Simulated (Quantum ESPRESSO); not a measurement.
# LiBr (Fm-3m): a volume series of phonon spectra, part 3 of 8

Wanted: mode Grüneisen parameters of LiBr and a free-energy fit over volumes.

Experimental results on record:
- volume expansion coefficient 149.4 1e-6/K and heat capacity C_P per formula unit 48.9 J/mol/K near room temperature (given in “High-Throughput Prediction of Finite-Temperature Properties using the Quasi-Harmonic Approximation”, 2016, arXiv:1603.06924)
- volume expansion coefficient 146.7 1e-6/K near room temperature (given in “Descriptors for thermal expansion in solids”, 2017, arXiv:1701.03966)

Quantum ESPRESSO 7.5; DFT LDA, scalar-relativistic, plane waves, GBRV ultrasoft pseudopotentials.

So far. Step 2 (A first coarse run): The start is under -2.8 GPa at this level and looks like an insulator or semiconductor on this mesh. Step 3 (Relaxation): After the last step pw.x solved the final cell once more on a basis chosen for it, which moves the energy without moving the atoms.

## 4. Self-consistent run

A tight ground state at this cell gives the energy of this member; its pressure is the stress at this cutoff, which can carry an offset from the finite basis.

scf.in reads:

```
 &control
    calculation='scf',
    prefix='x',
    outdir='./tmp',
    pseudo_dir='./pseudo',
    tprnfor=.true.,
    tstress=.true.,
 /
 &system
    ibrav=0,
    nat=2,
    ntyp=2,
    ecutwfc=45.0,
    ecutrho=270.0,
    occupations='fixed',
    nbnd=7,
 /
 &electrons
    conv_thr=1.0d-12,
    mixing_beta=0.7,
    electron_maxstep=100,
 /
ATOMIC_SPECIES
 Li      6.9400  Li.upf
 Br     79.9040  Br.upf
CELL_PARAMETERS angstrom
     0.000000000    2.655046730    2.655046730
     2.655046730    0.000000000    2.655046730
     2.655046730    2.655046730    0.000000000
ATOMIC_POSITIONS crystal
 Li     0.000000000   0.000000000   0.000000000
 Br     0.500000000   0.500000000   0.500000000
K_POINTS automatic
 8 8 8 0 0 0
```

Started as:

```bash
$ OMP_NUM_THREADS=1 mpirun -n 8 pw.x -nk 8 -in scf.in > scf.out
```

The log of the run:

```text
[banner, memory and clock lines left out]
Program PWSCF v.7.5

     Message from routine setup:
     using ibrav=0 with symmetry is DISCOURAGED, use correct ibrav instead

     G-vector sticks info

     bravais-lattice index     =            0
     lattice parameter (alat)  =       7.0955  a.u.
     unit-cell volume          =     252.6057 (a.u.)^3
     number of atoms/cell      =            2
     number of atomic types    =            2
     number of electrons       =        10.00
     number of Kohn-Sham states=            7
     kinetic-energy cutoff     =      45.0000  Ry
     charge density cutoff     =     270.0000  Ry
     scf convergence threshold =      1.0E-12
     mixing beta               =       0.7000
     number of iterations used =            8  plain     mixing
     Exchange-correlation=  SLA  PZ   NOGX NOGC
                           (   1   1   0   0   0   0   0)

     celldm(1)=   7.095550  celldm(2)=   0.000000  celldm(3)=   0.000000
     celldm(4)=   0.000000  celldm(5)=   0.000000  celldm(6)=   0.000000

     crystal axes: (cart. coord. in units of alat)
               a(1) = (   0.000000   0.707107   0.707107 )
               a(2) = (   0.707107   0.000000   0.707107 )
               a(3) = (   0.707107   0.707107   0.000000 )

     reciprocal axes: (cart. coord. in units 2 pi/alat)
               b(1) = ( -0.707107  0.707107  0.707107 )
               b(2) = (  0.707107 -0.707107  0.707107 )
               b(3) = (  0.707107  0.707107 -0.707107 )

     PseudoPot. # 1 for Li read from file:
     ./pseudo/Li.upf
     Pseudo is Ultrasoft, Zval =  3.0
     Using radial grid of  751 points,  5 beta functions with:
                l(1) =   0
                l(2) =   0
                l(3) =   0
                l(4) =   1
                l(5) =   1
     Q(r) pseudized with 10 coefficients,  rinner =    1.150   1.150   1.150

     PseudoPot. # 2 for Br read from file:
     ./pseudo/Br.upf
     Pseudo is Ultrasoft + core correction, Zval =  7.0
     Using radial grid of  879 points,  6 beta functions with:
                l(1) =   0
                l(2) =   0
                l(3) =   1
                l(4) =   1
                l(5) =   2
                l(6) =   2
     Q(r) pseudized with  8 coefficients,  rinner =    1.100   1.100   1.100
                                                       1.100   1.100

     atomic species   valence    mass     pseudopotential
     Li                3.00     6.94000     Li( 1.00)
     Br                7.00    79.90400     Br( 1.00)

     48 Sym. Ops., with inversion, found

   Cartesian axes

     site n.     atom                  positions (alat units)
         1        Li     tau(   1) = (   0.0000000   0.0000000   0.0000000  )
         2        Br     tau(   2) = (   0.7071068   0.7071068   0.7071068  )

     number of k points=    29
                       cart. coord. in units 2pi/alat
        k(    1) = (   0.0000000   0.0000000   0.0000000), wk =   0.0039062
        k(    2) = (   0.0883883   0.0883883  -0.0883883), wk =   0.0312500
        k(    3) = (   0.1767767   0.1767767  -0.1767767), wk =   0.0312500
        k(    4) = (   0.2651650   0.2651650  -0.2651650), wk =   0.0312500
        k(    5) = (  -0.3535534  -0.3535534   0.3535534), wk =   0.0156250
        k(    6) = (   0.1767767   0.0000000   0.0000000), wk =   0.0234375
        k(    7) = (   0.2651650   0.0883883  -0.0883883), wk =   0.0937500
        k(    8) = (   0.3535534   0.1767767  -0.1767767), wk =   0.0937500
        k(    9) = (  -0.2651650  -0.4419417   0.4419417), wk =   0.0937500
        k(   10) = (  -0.1767767  -0.3535534   0.3535534), wk =   0.0937500
        k(   11) = (  -0.0883883  -0.2651650   0.2651650), wk =   0.0937500
        k(   12) = (   0.0000000  -0.1767767   0.1767767), wk =   0.0468750
        k(   13) = (   0.3535534   0.0000000   0.0000000), wk =   0.0234375
        k(   14) = (   0.4419417   0.0883883  -0.0883883), wk =   0.0937500
        k(   15) = (  -0.1767767  -0.5303301   0.5303301), wk =   0.0937500
        k(   16) = (  -0.0883883  -0.4419417   0.4419417), wk =   0.0937500
[...]
k(   22) = (   0.3535534   0.1767767   0.0000000), wk =   0.0937500
        k(   23) = (  -0.2651650  -0.4419417   0.6187184), wk =   0.1875000
        k(   24) = (  -0.1767767  -0.3535534   0.5303301), wk =   0.0937500
        k(   25) = (  -0.1767767  -0.5303301   0.7071068), wk =   0.0937500
        k(   26) = (  -0.0883883  -0.4419417   0.6187184), wk =   0.1875000
        k(   27) = (   0.0000000  -0.3535534   0.5303301), wk =   0.0937500
        k(   28) = (  -0.7071068   0.1767767  -0.0000000), wk =   0.0468750
        k(   29) = (  -0.7071068   0.3535534   0.0000000), wk =   0.0234375

     Dense  grid:    18907 G-vectors     FFT dimensions: (  40,  40,  40)

     Smooth grid:    10369 G-vectors     FFT dimensions: (  32,  32,  32)

     Initial potential from superposition of free atoms

     starting charge       9.5492, renormalised to      10.0000
     Starting wfcs are    9 randomized atomic wfcs

     per-process dynamical memory:    19.3 Mb

     Self-consistent Calculation

     iteration #  1     ecut=    45.00 Ry     beta= 0.70
     Davidson diagonalization with overlap
     ethr =  1.00E-02,  avg # of iterations =  3.5

     Threshold (ethr) on eigenvalues was too large:
     Diagonalizing with lowered threshold

     Davidson diagonalization with overlap
     ethr =  1.73E-04,  avg # of iterations =  3.8

     total energy              =     -61.08656498 Ry
     estimated scf accuracy    <       0.01879665 Ry

     iteration #  2     ecut=    45.00 Ry     beta= 0.70
     Davidson diagonalization with overlap
     ethr =  1.88E-04,  avg # of iterations =  1.9

     total energy              =     -61.08787374 Ry
     estimated scf accuracy    <       0.00077402 Ry

     iteration #  3     ecut=    45.00 Ry     beta= 0.70
     Davidson diagonalization with overlap
     ethr =  7.74E-06,  avg # of iterations =  4.9

     total energy              =     -61.08809525 Ry
     estimated scf accuracy    <       0.00001536 Ry

     iteration #  4     ecut=    45.00 Ry     beta= 0.70
     Davidson diagonalization with overlap
     ethr =  1.54E-07,  avg # of iterations =  3.7

     total energy              =     -61.08810218 Ry
     estimated scf accuracy    <       0.00000122 Ry

     iteration #  5     ecut=    45.00 Ry     beta= 0.70
     Davidson diagonalization with overlap
     ethr =  1.22E-08,  avg # of iterations =  3.3

     total energy              =     -61.08810254 Ry
     estimated scf accuracy    <       0.00000001 Ry

     iteration #  6     ecut=    45.00 Ry     beta= 0.70
     Davidson diagonalization with overlap
     ethr =  1.24E-10,  avg # of iterations =  6.0

     total energy              =     -61.08810258 Ry
     estimated scf accuracy    <          7.9E-10 Ry

     iteration #  7     ecut=    45.00 Ry     beta= 0.70
     Davidson diagonalization with overlap
     ethr =  7.88E-12,  avg # of iterations =  3.7

     total energy              =     -61.08810258 Ry
     estimated scf accuracy    <          1.0E-10 Ry

     iteration #  8     ecut=    45.00 Ry     beta= 0.70
     Davidson diagonalization with overlap
     ethr =  1.03E-12,  avg # of iterations =  2.9

     total energy              =     -61.08810258 Ry
     estimated scf accuracy    <          7.9E-12 Ry

     iteration #  9     ecut=    45.00 Ry     beta= 0.70
     Davidson diagonalization with overlap
     ethr =  1.00E-13,  avg # of iterations =  3.1

     total energy              =     -61.08810258 Ry
     estimated scf accuracy    <          1.1E-12 Ry

     iteration # 10     ecut=    45.00 Ry     beta= 0.70
     Davidson diagonalization with overlap
     ethr =  1.00E-13,  avg # of iterations =  1.0

     End of self-consistent calculation

          k = 0.0000 0.0000 0.0000 (  1243 PWs)   bands (ev):

   -40.4588 -11.1687   2.7179   2.7179   2.7179   7.8645  13.1778

          k = 0.0884 0.0884-0.0884 (  1291 PWs)   bands (ev):

   -40.4585 -11.0884   2.0199   2.6662   2.6662   8.4103  12.4438

          k = 0.1768 0.1768-0.1768 (  1305 PWs)   bands (ev):

   -40.4577 -10.8827   0.7337   2.5500   2.5500   8.7066  11.8218

          k = 0.2652 0.2652-0.2652 (  1287 PWs)   bands (ev):

   -40.4569 -10.6573  -0.3009   2.4448   2.4448   8.3203  10.9339

          k =-0.3536-0.3536 0.3536 (  1308 PWs)   bands (ev):

   -40.4566 -10.5570  -0.6908   2.4041   2.4041   8.1209  10.6282

          k = 0.1768 0.0000 0.0000 (  1299 PWs)   bands (ev):

   -40.4584 -11.0607   2.0909   2.4755   2.4755   8.7438  12.5125

          k = 0.2652 0.0884-0.0884 (  1300 PWs)   bands (ev):

   -40.4577 -10.8940   1.0828   2.2699   2.3535   9.4353  11.3498

          k = 0.3536 0.1768-0.1768 (  1292 PWs)   bands (ev):

   -40.4570 -10.6695   0.0223   2.1184   2.1655   9.1888  10.6802

          k =-0.2652-0.4419 0.4419 (  1282 PWs)   bands (ev):

   -40.4565 -10.5214  -0.5482   1.8673   2.2120   8.8504  10.5563

          k =-0.1768-0.3536 0.3536 (  1285 PWs)   bands (ev):

   -40.4566 -10.5561  -0.4117   1.7470   2.3848   8.8716  10.9624

          k =-0.0884-0.2652 0.2652 (  1295 PWs)   bands (ev):

   -40.4572 -10.7473   0.3650   1.8377   2.5943   9.1840  11.3159

          k = 0.0000-0.1768 0.1768 (  1303 PWs)   bands (ev):

   -40.4580 -10.9649   1.3839   2.1938   2.7166   9.0321  11.8397

          k = 0.3536 0.0000 0.0000 (  1299 PWs)   bands (ev):

   -40.4573 -10.7758   0.8324   1.9542   1.9542  10.1359  11.1565

          k = 0.4419 0.0884-0.0884 (  1287 PWs)   bands (ev):

   -40.4567 -10.5853   0.1224   1.6017   1.7741   9.7313  10.5888

          k =-0.1768-0.5303 0.5303 (  1287 PWs)   bands (ev):

   -40.4562 -10.4317  -0.3094   1.0756   1.8062   9.3967  11.2022

          k =-0.0884-0.4419 0.4419 (  1285 PWs)   bands (ev):

   -40.4562 -10.4187  -0.2198   0.6870   2.0383   9.3587  11.7194

          k = 0.0000-0.3536 0.3536 (  1304 PWs)   bands (ev):

[...]
k = 0.5303-0.0000 0.0000 (  1282 PWs)   bands (ev):

[...]
k =-0.0884-0.6187 0.6187 (  1291 PWs)   bands (ev):

[...]
k = 0.0000-0.5303 0.5303 (  1288 PWs)   bands (ev):

[...]
k =-0.7071 0.0000 0.0000 (  1298 PWs)   bands (ev):

[...]
k = 0.3536 0.1768 0.0000 (  1291 PWs)   bands (ev):

   -40.4571 -10.7140   0.4986   1.6022   2.2857  10.1247  10.7809

          k =-0.2652-0.4419 0.6187 (  1286 PWs)   bands (ev):

   -40.4565 -10.5196  -0.1152   1.1785   2.0849   9.8979  10.5870

          k =-0.1768-0.3536 0.5303 (  1272 PWs)   bands (ev):

   -40.4562 -10.4341  -0.3842   1.0646   1.9719   9.6979  10.5680

          k =-0.1768-0.5303 0.7071 (  1289 PWs)   bands (ev):

   -40.4562 -10.4294  -0.2230   1.0995   1.6132   9.7609  10.5611

          k =-0.0884-0.4419 0.6187 (  1280 PWs)   bands (ev):

   -40.4560 -10.3414  -0.2167   0.5445   1.5595   9.8894  11.5057

          k = 0.0000-0.3536 0.5303 (  1280 PWs)   bands (ev):

   -40.4561 -10.3808   0.0360   0.3202   1.7780  10.0760  11.2060

          k =-0.7071 0.1768-0.0000 (  1290 PWs)   bands (ev):

   -40.4559 -10.2991  -0.5251   0.9107   1.3375   9.4966  10.3182

          k =-0.7071 0.3536 0.0000 (  1256 PWs)   bands (ev):

   -40.4559 -10.3032   0.1079   0.1079   1.3468  10.9639  11.2467

     highest occupied, lowest unoccupied level (ev):     2.7179    7.8645

!    total energy              =     -61.08810258 Ry
     estimated scf accuracy    <          5.0E-16 Ry

     The total energy is the sum of the following terms:
     one-electron contribution =      -7.00042334 Ry
     hartree contribution      =       6.12441282 Ry
     xc contribution           =     -29.15055621 Ry
     ewald contribution        =     -31.06153585 Ry

     convergence has been achieved in  10 iterations

     Forces acting on atoms (cartesian axes, Ry/au):

     atom    1 type  1   force =     0.00000000   -0.00000000    0.00000000
     atom    2 type  2   force =    -0.00000000    0.00000000   -0.00000000

     Total force =     0.000000     Total SCF correction =     0.000000

     Computing stress (Cartesian axis) and pressure

          total   stress  (Ry/bohr**3)                   (kbar)     P=       -0.06
  -0.00000038  -0.00000000  -0.00000000           -0.06       -0.00       -0.00
  -0.00000000  -0.00000038   0.00000000           -0.00       -0.06        0.00
   0.00000000   0.00000000  -0.00000038            0.00        0.00       -0.06

     XML data file, charge density, pseudopotentials, collected wavefunctions
```

Run time: 1.6 s. Hardware: 8 MPI ranks of Arm Neoverse V2, shared host; 12 s of CPU time.

On a basis chosen for the relaxed cell the pressure is -0.0060 GPa, small enough for phonons.

(Continued in part 4 of 8.)

[Logs are printed without paths, hosts, clocks, repeated set-up lines and the standing remarks that a program may print on its own settings, such as how far it seeks lower states.]

[Hosts, paths, dates, database ids (printed as entryN), source tags and the programs' standing remarks are cut or masked in the printed files.]

[A step with changed settings may run another functional than the one named; its input shows which.]

[Of the runs on displaced cells, only some may be shown.]
